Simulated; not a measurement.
# Irreducible k-points of a Γ-centred 3×3×3 mesh for SnSe₂ (P-3m1, 12-atom cell)

The time of a ground-state calculation is nearly proportional to the number of k-points at which the bands must be computed. Symmetry makes many points of a mesh equivalent, and whoever plans a run on the layered semiconductor SnSe₂ wants to know how many remain. For a 3×3×3 mesh this can be counted by hand. The cell used here is the three-atom primitive cell doubled along both in-plane vectors, and all k-points below refer to the Brillouin zone of this larger cell.

| quantity | symbol | value | unit | origin |
| --- | --- | --- | --- | --- |
| divisions along reciprocal vector 1 | n_1 | 3 | – | setting of the run |
| divisions along reciprocal vector 2 | n_2 | 3 | – | setting of the run |
| divisions along reciprocal vector 3 | n_3 | 3 | – | setting of the run |
| order of the point group | ∣P∣ | 12 | – | from the space group |
| order of the group acting on k (point group with k → −k added) | ∣G∣ | 12 | – | from the space group |
| mesh points with k ≡ −k | F(I) | 1 | – | 2 for each even division and 1 for each odd one, multiplied |

## A student's solution (it contains an error)

The mesh has

N = n₁n₂n₃ = 3 × 3 × 3 = 27 points.

The point group -3m has 12 operations. It already contains the inversion, so time reversal adds nothing and |G| = 12. All images of a k-point have the same energies, so I divide:

N/|G| = 27/12 = 2.25

The number must be whole, so N_irr = 2.

## Tutor's comments: points on symmetry elements have few images

The group is right, and so is the quotient. The error is to take the quotient as the answer. Dividing by 12 assumes that every point has 12 different images, but Γ, for instance, has only itself. Since no point can have more than 12, N/|G| is a lower bound.

Two signs gave the error away. The quotient wasn't an integer, as it would have been if all sets of equivalent points had 12 members. And the weights cannot add up: two sets of at most 12 points hold at most 24, while the mesh has 27. Rounding down broke even the lower bound.

## Why equivalent points can be counted through fixed points

A point operation R of the crystal turns a Bloch state at k into one at Rk with the same energy. In a non-magnetic crystal, time reversal does the same for k and −k. Hence

E_n(Rk) = E_n(k), E_n(−k) = E_n(k)

and G is the point group with inversion added. Points that differ by a reciprocal-lattice vector are the same point; below, ≡ means equal in this sense.

Now count all pairs (R, k) with Rk ≡ k. Taken operation by operation, their number is Σ_R F(R), where F(R) is the number of mesh points that R leaves in place. Taken point by point, a member of a set of m equivalent points is left in place by |G|/m operations, so the whole set contributes m × |G|/m = |G|. Equating the two counts gives Burnside's lemma:

N_irr = (1/|G|) Σ_R F(R)

## The fixed points of this mesh

Each layer of the mesh at constant k_z has nine points: Γ, the zone corners K and K′, and six points on the Γ–M lines, two thirds of the way to M. (For k_z ≠ 0 the names refer to the in-plane position.) The layers lie at k_z = 0 and ±1/3 of the third reciprocal vector.

- A threefold rotation keeps Γ, K and K′ in every layer: 3 × 3 = 9. The corners count because they return to themselves up to a reciprocal-lattice vector.
- A mirror plane contains the k_z axis and one Γ–M line. It keeps three points in every layer, again 9, and exchanges K with K′.
- A twofold axis lies along a Γ–K line and reverses k_z. It keeps Γ, K and K′ at k_z = 0 only: 3.
- Inversion and the threefold rotoinversions keep only Γ.

operations of G on this mesh, gathered by kind and by the number of mesh points that each leaves in place (from the rotation matrices in the basis of the cell: F counts the solutions of (Rᵀ − 1)k = integer vector on the mesh):

| kind of operation | number of operations | fixed points F of each | product |
| --- | --- | --- | --- |
| identity | 1 | 27 | 27 |
| mirror | 3 | 9 | 27 |
| threefold rotation | 2 | 9 | 18 |
| twofold rotation | 3 | 3 | 9 |
| inversion | 1 | 1 | 1 |
| threefold rotoinversion | 2 | 1 | 2 |

Adding the last column gives

Σ_R F(R) = 27 + 27 + 18 + 9 + 1 + 2 = 84

N_irr = 84/12 = 7

The weights confirm it. At k_z = 0 the sets have 1 (Γ), 2 (K, K′) and 6 members. At k_z = ±1/3 they have 2, 4, 6 and 6; the points on the Γ–M lines form two sets there, because the operations that preserve k_z connect only every second one of the six. The sum is

1 + 2 + 6 + 2 + 4 + 6 + 6 = 27

No set has 12 members: this mesh contains not one general point, which is why the rough division fails so badly.

## What the symmetry saves

The saving against the full mesh, and its share of the ideal factor |G|, are

N/N_irr = 27/7 = 3.86

η = 3.86/12 = 0.32

If only time reversal were left, points would pair as k and −k, with Γ alone its own partner:

N_TR = (N + F(I))/2 = (27 + 1)/2 = 14

A distortion that removes all spatial symmetry would thus double the cost.

| quantity | model | reference value | unit | model less reference |
| --- | --- | --- | --- | --- |
| irreducible k-points, against the number that the program reduced the mesh to | 7 | 7 (a) | – | 0 |
| rough estimate, against the same number | 2.25 | 7 (a) | – | −4.75 (−68 %) |

(a) Full calculation: unnamed code, DFT PBEsol, scalar-relativistic, plane waves, PAW.

The reference is the number of points to which the program reduced the same mesh. The starting structure of one or more of the runs came from the Crystallography Open Database. The exact count agrees, as it must if the program recognised the symmetry of the relaxed structure; the density functional plays no part in the counting. The agreement doesn't prove that the crystal has an inversion centre, since time reversal would supply a missing one.

The rough estimate is low by 4.75, or 68 %. This is the contribution of the eleven operations other than the identity, and the mirrors have the largest share.

## How the count changes with the mesh

For an n×n×n mesh, a mirror exchanges two in-plane reciprocal basis vectors that lie symmetrically about it. It keeps the n points with equal coordinates in each of n layers, n² in all. Relative to the n³ points kept by the identity, the three mirrors therefore add 3/n. At n = 3 they count as much as the identity; their share falls to a tenth only near n = 30. The full saving of 12 is a limit for dense meshes.

## Where the count holds

The lemma is exact for any mesh that G maps onto itself. Here that requires equal divisions along the two in-plane vectors, and a shifted mesh must be checked separately.

- **Temperature and strain:** the result stands while the average structure is used and keeps its trigonal symmetry. A snapshot of thermal motion, or a strain that breaks the symmetry, raises the count, at most to 14.
- **Doping:** a change of electron number alone leaves the count unchanged. So does replacing a single Sn or Se atom of this cell, if the neighbours relax without breaking the symmetry of its site: with k → −k added, the group acting on k is still G. A dopant at a site of lower symmetry, or several placed irregularly, can lower the group and raise the count.
- **Size:** a slab or a larger supercell has its own zone and mesh, and needs a new count. An isolated cluster has no k-points to reduce.
- **Coupling:** spin–orbit coupling changes nothing while the crystal is non-magnetic. If magnetic order together with this coupling removes both the k → −k symmetry and all other point operations, all 27 points must be computed.

Wall times in the study that this comes from, which may hold more runs than are used here (PBEsol, SnSe2, cutoff 420 eV), all on 1 × NVIDIA GB200 with 16 threads of Arm Neoverse V2, shared host:

| run | atoms | k-mesh | runs | wall time |
| --- | --- | --- | --- | --- |
| cell relaxation | 3 | 9×9×6 | 1 | 4.6 s |
| cell relaxation | 3 | 12×12×6 | 2 | 2.9 to 3.9 s each |
| SCF and states at listed k-points | 12 | 3×3×3 | 1 | 1.5 s |
